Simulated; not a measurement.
# V_F in Rb2SiF6 (Fm-3m), charge 0, part 2 of 3

How does the lattice of Rb2SiF6 (Fm-3m) respond to V_F at charge 0, and which states lie at the filling edge? The model is a cell of 72 host atoms with 1 F taken out.

Plane-wave PAW DFT, PBEsol and LDA; relaxation and single points of a defect supercell.

So far: The structure; Relaxing the atoms, PBEsol.

### Step 3. Single point

Level of this step: plane-wave PAW DFT, PBEsol; single point of a neutral defect supercell on the structure relaxed with PBEsol.

This run also reports how far each state near the gap is spread, and the spin density at the nuclei.

Input file q0_M1.point/input.yaml:

```yaml
crystal:
  checkpoint: "../q0_M1.relax.run"
  host: checkpoint
basis:
  ecutwfc: 420
  xc_grid: 2
hamiltonian:
  xc: pbesol
kpoints:
  mp_grid: { grid: [1, 1, 1], shift: [0.25, 0.25, 0.25] }
magnetization:
  spin_polarized: true
  initial_magnetization: 1
  spin_locking: { lock_magnetization: hard }
scf:
  occupations: { method: fixed }
  max_iter: 60
output:
  forces: true
  eigenvalues: true
  charged_corrections:
    epsilon: 1.95
    static_epsilon: 5.53
    defect_position: [0.398113, 0.398113, 0.601887]
  eigenstates: { localisation: true }
  populations: true
  efg: {}
  band_densities: [{ bands: [v1, v1] }, { bands: [c1, c1] }]
  write_density: true
  write_potential: true
  volumetric_format: npy
checkpoint:
  read: "../q0_M1.relax.run"
  write: "../q0_M1.point.run"
  compress: false
  write_wavefunctions: false
  write_every: 100000
```

On the command line:

```console
> dft run input.yaml --threads 4 --pin off --max-ram 6594MiB --backend cpu --events-out ev --progress --plain --runs-dir out
```

Numbers of over 12 decimals in the logs are rounded to 6 here.

What it wrote:

```text
[...]
crystal.checkpoint: the structure is that of <dir>, a `relax` run, at its step 6: its result, under pbesol at a charge of 0 e; 71 atoms read, 0 with a starting moment; crystal.structure_sha256 for this input is
Rb: output.efg is read without spin–orbit coupling, which moves field gradients at and beside such atoms by some per cent and up to a factor of two; PAW files take it under magnetization.noncollinear and magnetization.spin_orbit
[...]
Crystal: 71 atoms, lattice volume = 1191.930 Å³
Basis set: ecut = 420 eV, 23289 PW (Γ), exchange–correlation on 160×160×160 points (8 copies of the dense FFT grid, shifted against one another)
Bands: 324, of which v1, the nominal top of the filled ones, is band 253 counted from 1 (252 counted from 0)
Symmetry: 1 space group operations
[...]
k-points: 1
[...]
Stability of the state it starts from, as read at its close in the collinear treatment: not read negative (Ritz values of 1 − χ₀K, real part plus size of imaginary part, from 0.99 to 1.0, by its mixing steps under no symmetry); [...]
Starting moments: Σ|m| = 1 μB on 71 of 71 sites; this step starts from the density that it was given
[...]
SCF iter   1: F=—  HF=-94156.898834 eV  |F-HF|=—  |Δ(HF+E_count)|=         —  Δρ=4.86e-7 (↑4.71e-7 ↓4.86e-7)  dr2=1.14e-8  dr2_m=8.80e-11  M=1.000 μB ∫|m|=1.022 μB  β_m=0.30  ethr=7.14e-12  ⟨swp⟩=4.0  Hψ=1578  notcnv=0
[...]
SCF iter   2: F=-94156.898834 eV  HF=-94156.898834 eV  |F-HF|=7.90e-9  |Δ(HF+E_count)|=   4.69e-9  Δρ=3.41e-7 (↑3.41e-7 ↓3.38e-7)  dr2=6.92e-9  dr2_m=4.77e-11  M=1.000 μB ∫|m|=1.022 μB  ethr=2.26e-12  ⟨swp⟩=6.5  Hψ=3056  notcnv=0
SCF 1 converged in 2 iterations: F = -94156.898834 eV  dr2 = 6.92e-9
[...]
SCF converged after 2 iterations
[...]
Magnetization: 1.0000 μB (253.0000 up, 252.0000 down)
Absolute magnetization: 1.0231 μB (∫|ρ↑−ρ↓|, with the PAW one-centre terms)
[...]
Per-site moments (μB) at R_I (Å): [(0.00504521, 1.222684), (4.887124407001005e-5, 1.233121), (1.1788710787469386e-5, 0.703463), [... 68 left out ...]
Free energy (F): -94156.898834 eV
[...]
Internal energy: -94156.898834 eV  (E = F + TS)
E sigma→0 (E₀):  -94156.898834 eV
Fermi energy:    5.676758 (↑ 5.676758, ↓ 0.717743) eV
[...]
--- Forces (eV/Å), atoms counted from 1 ---
  atom   1  Rb     0.00255389     0.00348347     0.00149453
  atom   2  Rb    -0.00029082    -0.00097892    -0.00063669
  [... 7 atoms left out ...]
  atom  10  Rb    -0.00105959    -0.00001046     0.00068785
  [... 10 atoms left out ...]
  atom  21  F     -0.00030737     0.00008791    -0.00042539
  [... 6 atoms left out ...]
  atom  28  Rb    -0.00194899     0.00108629     0.00085272
  [... 6 atoms left out ...]
  atom  35  F      0.00008595    -0.00142564    -0.00429757
  [... 7 atoms left out ...]
  atom  43  F      0.00082030     0.00056457     0.00300186
  [... 2 atoms left out ...]
  atom  46  Rb     0.00054403    -0.00329170     0.00038906
  [... 4 atoms left out ...]
  atom  51  F      0.00071986    -0.00025926    -0.00146901
  [... 6 atoms left out ...]
  atom  58  F      0.00433258     0.00051792    -0.00172651
  [... 6 atoms left out ...]
  atom  65  Si     0.00007067    -0.00055776     0.00928955
  [... 6 atoms left out ...]
  max |Σ_I F_I| component: 3.84e-6 eV/Å
--- PAW observables at the nuclei: V_zz in 10²¹ V/m², potentials from the cell's mean, atoms counted from 1 ---
  atom   1  Rb V_zz =    +0.933748   η = 0.3623   by run symmetry: allowed
            electrostatic potential = -5304.504418 V   contact ρ = 361340.612396 e/Å³   contact ρ_s (e/Å³): all electrons +0.464540, valence +0.462443
  [... 16 lines on atoms farther from the defect left out ...]
  atom  10  Rb V_zz =    +1.011476   η = 0.3805   by run symmetry: allowed
[...]
atom  21  F  V_zz =    +9.968294   η = 0.1370   by run symmetry: allowed
[...]
atom  28  Rb V_zz =    +1.017263   η = 0.4000   by run symmetry: allowed
[...]
atom  35  F  V_zz =    +9.963998   η = 0.1361   by run symmetry: allowed
[...]
atom  43  F  V_zz =    +9.970178   η = 0.1365   by run symmetry: allowed
[...]
atom  46  Rb V_zz =    +0.955929   η = 0.4431   by run symmetry: allowed
[...]
atom  51  F  V_zz =    +9.965256   η = 0.1358   by run symmetry: allowed
[...]
atom  58  F  V_zz =   +10.666086   η = 0.0025   by run symmetry: allowed
[...]
atom  65  Si V_zz =    -1.423048   η = 0.0038   by run symmetry: allowed
[...]
--- Band table (eV) ---
[...]
--- Löwdin populations: 71 sites ---
  site symbol       q [e]    m [muB]
     0     Rb      8.1449     0.0287
     1     Rb      8.1244     0.0003
  [... 7 atoms left out ...]
     9     Rb      8.1461     0.0304
  [... 10 atoms left out ...]
    20      F      7.5291     0.0457
  [... 6 atoms left out ...]
    27     Rb      8.1478     0.0321
  [... 6 atoms left out ...]
    34      F      7.5293     0.0458
  [... 7 atoms left out ...]
    42      F      7.5290     0.0456
  [... 2 atoms left out ...]
    45     Rb      8.1475     0.0316
  [... 4 atoms left out ...]
    50      F      7.5291     0.0458
  [... 6 atoms left out ...]
    57      F      7.5295     0.0009
  [... 6 atoms left out ...]
    64     Si      2.5795     0.5625
  [... 6 atoms left out ...]
  spilling = 0.006194 (of n_electrons = 505.000000)
--- Band densities, each state counted as filled ---
  window                                       electrons  max residual (eV)  cut levels
  bands: [v1, v1]                    1.000000 + 1.000000             7.2e-5           0
  bands: [c1, c1]                    1.000000 + 1.000000             7.2e-5           0
```

Wall time 49 s (4 threads of Intel Xeon Platinum 8488C (Sapphire Rapids), shared host); peak memory 3.7 GiB; 3 min of CPU time.

States next to the filling edge at the first k-point, on the run's own zero (eigenstates.tsv). The participation number counts the atoms that a state is spread over, of 71; bands count from 0.

| spin | band | energy (eV) | occupation | participation | largest share on | share |
| --- | --- | --- | --- | --- | --- | --- |
| down | 246 | 0.663 | 1.00 | 20.1 | F14 | 0.10 |
| down | 247 | 0.664 | 1.00 | 21.7 | F14 | 0.09 |
| down | 248 | 0.677 | 1.00 | 30.1 | F5 | 0.06 |
| down | 249 | 0.679 | 1.00 | 33.3 | F67 | 0.05 |
| down | 250 | 0.682 | 1.00 | 19.1 | F69 | 0.06 |
| down | 251 | 0.718 | 1.00 | 7.1 | F43 | 0.18 |
| down | 252 | 7.234 | 0.00 | 6.9 | Si65 | 0.33 |
| down | 253 | 8.418 | 0.00 | 52.4 | Si65 | 0.08 |
| down | 254 | 9.385 | 0.00 | 64.6 | F15 | 0.02 |
| down | 255 | 9.752 | 0.00 | 37.1 | F16 | 0.07 |
| down | 256 | 9.902 | 0.00 | 53.3 | Rb28 | 0.03 |
| up | 247 | 0.664 | 1.00 | 21.1 | F14 | 0.09 |
| up | 248 | 0.676 | 1.00 | 29.9 | F5 | 0.06 |
| up | 249 | 0.678 | 1.00 | 29.1 | F69 | 0.04 |
| up | 250 | 0.679 | 1.00 | 33.1 | F67 | 0.05 |
| up | 251 | 0.689 | 1.00 | 27.5 | F43 | 0.07 |
| up | 252 | 5.677 | 1.00 | 3.9 | Si65 | 0.47 |
| up | 253 | 8.271 | 0.00 | 67.7 | Si65 | 0.02 |
| up | 254 | 9.325 | 0.00 | 58.0 | F15 | 0.04 |
| up | 255 | 9.622 | 0.00 | 32.9 | Rb10 | 0.07 |
| up | 256 | 9.869 | 0.00 | 49.1 | Rb28 | 0.04 |
| up | 257 | 9.992 | 0.00 | 51.0 | F5 | 0.04 |

Under PBEsol at one point at (¼, ¼, ¼), the highest filled state is spin up, spread over 4 of 71 atoms, and the lowest empty one, 1.56 eV above it, is spin down, spread over 7 of 71 atoms.

Löwdin populations of the atoms near the centre, and their excess over far atoms of the same element, which can also hold differences between inequivalent host sites (the log counts sites from 0):

| atom | distance from the centre (Å) | electrons | excess |
| --- | --- | --- | --- |
| Si65 | 1.65 | 2.580 | 0.385 |
| F43 | 2.39 | 7.529 | 0.001 |
| F51 | 2.40 | 7.529 | 0.001 |
| F21 | 2.40 | 7.529 | 0.001 |
| F35 | 2.41 | 7.529 | 0.001 |
| Rb10 | 3.03 | 8.146 | 0.022 |
| Rb46 | 3.03 | 8.148 | 0.023 |
| Rb28 | 3.03 | 8.148 | 0.024 |

The largest moments in the atoms' spheres: Si65 0.09, F51 0.04, F35 0.04, F21 0.04, F43 0.04, Rb10 0.01 μB.

Contact couplings A = (2/3) μ0 ge μB gN μN ρs / (2S h), for each element's most abundant magnetic isotope:

| atom | isotope | distance from the centre (Å) | contact spin density (e/Å³) | A (MHz) |
| --- | --- | --- | --- | --- |
| Si65 | 29Si | 1.65 | 7.43 | -978.6 |
| F35 | 19F | 2.41 | 0.797 | 497.0 |
| F21 | 19F | 2.40 | 0.797 | 496.9 |
| F43 | 19F | 2.39 | 0.796 | 496.1 |
| F51 | 19F | 2.40 | 0.796 | 496.0 |
| F58 | 19F | 3.36 | 0.0671 | 41.9 |
| Rb28 | 85Rb | 3.03 | 0.516 | 33.1 |
| Rb10 | 85Rb | 3.03 | 0.509 | 32.6 |
| Rb46 | 85Rb | 3.03 | 0.501 | 32.2 |
| Rb1 | 85Rb | 3.03 | 0.465 | 29.8 |

Spin density in the ac plane at fractional y = 0.399, through the centre, with atoms of Rb and F within 0.45 Å of it.

Ten even steps from '0' (0.00 e/Å³) to '9' (0.18 e/Å³), each cell a mean:
```
0000000000000000000000000000000000
0000000000000000000000000000000000
0000000000000000000000000000000000
0000000000000000000000000000000000
0000000000000000000000000000000000
0000000000000000000000000000000000
0000000000000000000000000000000000
0000000000011211000000000000000000
0000000000012344201411000000000000
0000000000012468730793100000000000
0000000000001358972010000000000000
0000000000000124552000000000000000
0000000000000001100000000000000000
0000000000000000001870000000000000
0000000000000000000242000000000000
0000000000000000000001100000000000
0000000000000000000000000000000000
0000000000000000000000000000000000
0000000000000000000000000000000000
0000000000000000000000000000000000
0000000000000000000000000000000000
0000000000000000000000000000000000
0000000000000000000000000000000000
0000000000000000000000000000000000
```
Columns run along a (11.9 Å), rows up along c (11.9 Å). Atoms in or near the plane, at fractional coordinates: Rb at (0.37, 0.37), F at (0.40, 0.10), F at (0.10, 0.10), F at (0.10, 0.40), Rb at (0.37, 0.88), F at (0.10, 0.60), F at (0.10, 0.90), Rb at (0.87, 0.38), F at (0.90, 0.10), F at (0.60, 0.10), F at (0.60, 0.40), Rb at (0.88, 0.87), F at (0.90, 0.60), F at (0.60, 0.61) and more.

Valence density in the ac plane at fractional y = 0.399, through the centre, with atoms of Rb and F within 0.45 Å of it. It is the smooth field of the valence electrons, not physical close to the nuclei.

Ten steps, logarithmic in the rise over the least value, from '0' (0 e/Å³) to '9' (11 e/Å³), each cell a mean:
```
2455311012333111124553110123321111
2589741013565431125897410135554211
1479973113566653114799631135666531
0136763102456664211367631024666642
1001221100135554210012211001355542
0000000000002232100000000000123332
1110000000000001111100000000111111
2343100000000000124432000001344211
2588631000000111136886310002588742
2489963000000112225899630001479974
2246864100000012223467631000136764
2223332100000001222233321000012333
2455311012332100134543110123321111
2589741013555421136897310135554211
1479963113566653114899631135666531
0136763102466664211467531024666642
0001221000135654210012210001355542
0000000000012333200000000000123321
1110000000011111111100000000111110
2343200000134321123431000001343211
2588631000257874225886310002578742
2489963000147997424899630001479974
2246763100013676422467641000136764
2223332100001233322233321000012333
```
Columns run along a (11.9 Å), rows up along c (11.9 Å). Atoms in or near the plane, at fractional coordinates: Rb at (0.37, 0.37), F at (0.40, 0.10), F at (0.10, 0.10), F at (0.10, 0.40), Rb at (0.37, 0.88), F at (0.10, 0.60), F at (0.10, 0.90), Rb at (0.87, 0.38), F at (0.90, 0.10), F at (0.60, 0.10), F at (0.60, 0.40), Rb at (0.88, 0.87), F at (0.90, 0.60), F at (0.60, 0.61) and more.

Electrostatic potential energy in the ac plane at fractional y = 0.399, through the centre, with atoms of Rb and F within 0.45 Å of it. With pseudopotentials it is smooth inside the atoms' cores, unlike the true potential.

Ten even steps from '0' (-67 eV) to '9' (9 eV), each cell a mean:
```
9878999998888999998789999998889999
9743699998533689997436999985347899
9953369998400048999533699984000589
9997679999730016899976799997200168
9999999999986347899999999999853478
9999999999999888999999999999998889
9999999999999999999999999999999999
9999999999999999999899999999999999
9744699999999999997446999999844689
9853369999999999998433799999953358
8886569999999999988865799999997568
8889999999999999988899999999999999
9878999999888999998789999988889999
9743699998634789997446999985347899
9953369998400058998533799984000589
9997679999720016999976799997200179
9999999999985347899999999999853478
9999999999999888999999999999998889
9999999999999999999999999999999999
9999999999999999999999999999999999
9744699999984468997447999999844689
9843369999995335898433699999953358
8886569999999756888865699999997568
8889999999999999988899999999999999
```
Columns run along a (11.9 Å; values clipped at the 3rd and 97th percentile), rows up along c (11.9 Å). Atoms in or near the plane, at fractional coordinates: Rb at (0.37, 0.37), F at (0.40, 0.10), F at (0.10, 0.10), F at (0.10, 0.40), Rb at (0.37, 0.88), F at (0.10, 0.60), F at (0.10, 0.90), Rb at (0.87, 0.38), F at (0.90, 0.10), F at (0.60, 0.10), F at (0.60, 0.40), Rb at (0.88, 0.87), F at (0.90, 0.60), F at (0.60, 0.61) and more.

### Step 4. Single point, LDA

LDA on the same structure is run to see how far the result rests on the functional, though not on the errors that semilocal functionals share.

Input file q0_M1.lda/input.yaml:

```yaml
crystal:
  checkpoint: "../q0_M1.relax.run"
  host: checkpoint
basis:
  ecutwfc: 420
  xc_grid: 2
hamiltonian:
  xc: lda
kpoints:
  mp_grid: { grid: [1, 1, 1], shift: [0.25, 0.25, 0.25] }
magnetization:
  spin_polarized: true
  initial_magnetization: 1
  spin_locking: { lock_magnetization: hard }
scf:
  occupations: { method: fermi_dirac, width: 0.01 }
  max_iter: 60
output:
  forces: true
  eigenvalues: true
  charged_corrections:
    epsilon: 1.95
    static_epsilon: 5.53
    defect_position: [0.398113, 0.398113, 0.601887]
checkpoint:
  write: "../q0_M1.lda.run"
  compress: false
  write_wavefunctions: false
  write_every: 100000
```

What it wrote:

```text
[...]
Crystal: 71 atoms, lattice volume = 1191.930 Å³
Basis set: ecut = 420 eV, 23289 PW (Γ), exchange–correlation on 160×160×160 points (8 copies of the dense FFT grid, shifted against one another)
Bands: 324, of which v1, the nominal top of the filled ones, is band 253 counted from 1 (252 counted from 0)
Symmetry: 1 space group operations
[...]
k-points: 1
[...]
Starting moments: Σ|m| = 1 μB on 71 of 71 sites
[...]
SCF iter   1: F=—  HF=-93049.062170 eV  |F-HF|=—  |Δ(HF+E_count)|=         —  Δρ=4.50e-2 (↑4.50e-2 ↓4.46e-2)  dr2=1.17e2  dr2_m=1.02e-1  M=1.000 μB ∫|m|=1.046 μB  β_m=0.30  ethr=3.10e-3  ⟨swp⟩=6.0  Hψ=2948  notcnv=0  defer=116
[...]
Fermi energy:    6.036661 (↑ 6.599812, ↓ 3.494663) eV
[...]
--- Forces (eV/Å), atoms counted from 1 ---
  atom   1  Rb    -0.03801270    -0.03682926     0.00147206
  atom   2  Rb     0.00052547    -0.00018278    -0.00219746
  [... 7 atoms left out ...]
  atom  10  Rb     0.04122381     0.04235438     0.00050320
  [... 10 atoms left out ...]
  atom  21  F     -0.00051552     0.30214449     0.00207818
  [... 6 atoms left out ...]
  atom  28  Rb     0.03998500    -0.04128015     0.00104144
  [... 6 atoms left out ...]
  atom  35  F     -0.30178238    -0.00160738    -0.00152066
  [... 7 atoms left out ...]
  atom  43  F      0.30305596     0.00052766     0.00587168
  [... 2 atoms left out ...]
  atom  46  Rb    -0.04049176     0.03720429     0.00041327
  [... 4 atoms left out ...]
  atom  51  F      0.00021348    -0.30228800     0.00111057
  [... 6 atoms left out ...]
  atom  58  F      0.00462182     0.00071582    -0.35022373
  [... 6 atoms left out ...]
  atom  65  Si    -0.00227947    -0.00079001     0.34671227
  [... 6 atoms left out ...]
  max |Σ_I F_I| component: 3.54e-5 eV/Å
--- Band table (eV) ---
[...]
[key lines of the parts left out:]
SCF converged after 12 iterations
Magnetization: 1.0000 μB (253.0000 up, 252.0000 down)
Free energy (F): -93001.961764 eV
```

The job ended after 63 s (4 threads; peak memory 3.7 GiB; 4 min of CPU time).

In the SCF lines HF is the Harris–Foulkes energy and dr2 the Hartree energy of the density residual, in eV; the loop may stop once dr2 is under the threshold and the program's other checks hold. Hψ counts applications of the Hamiltonian.

Under LDA at one point at (¼, ¼, ¼) the largest force component on this structure is 0.36 eV/Å, so it isn't at rest in these settings. Filled and empty levels lie 1.12 eV apart, against 1.56 eV under PBEsol at the same k-points.

The largest moments in the atoms' spheres: Si65 0.09, F51 0.05, F35 0.05, F21 0.05, F43 0.05, Rb10 0.01 μB.

(Part 2 of 3 ends here.)

[Logs are printed without paths, hosts, clocks, repeated set-up lines and the standing remarks that a program may print on its own settings, such as how far it seeks lower states.]

[Hosts, paths, dates, database ids (printed as entryN), source tags and the programs' standing remarks are cut or masked in the printed files.]

[A defect's name tells the site on which it was built; relaxed atoms can leave that site.]

[For some hosts the program warned that the k-mesh of the response run may be too coarse for force constants and the static dielectric constant; such warnings are not shown here.]
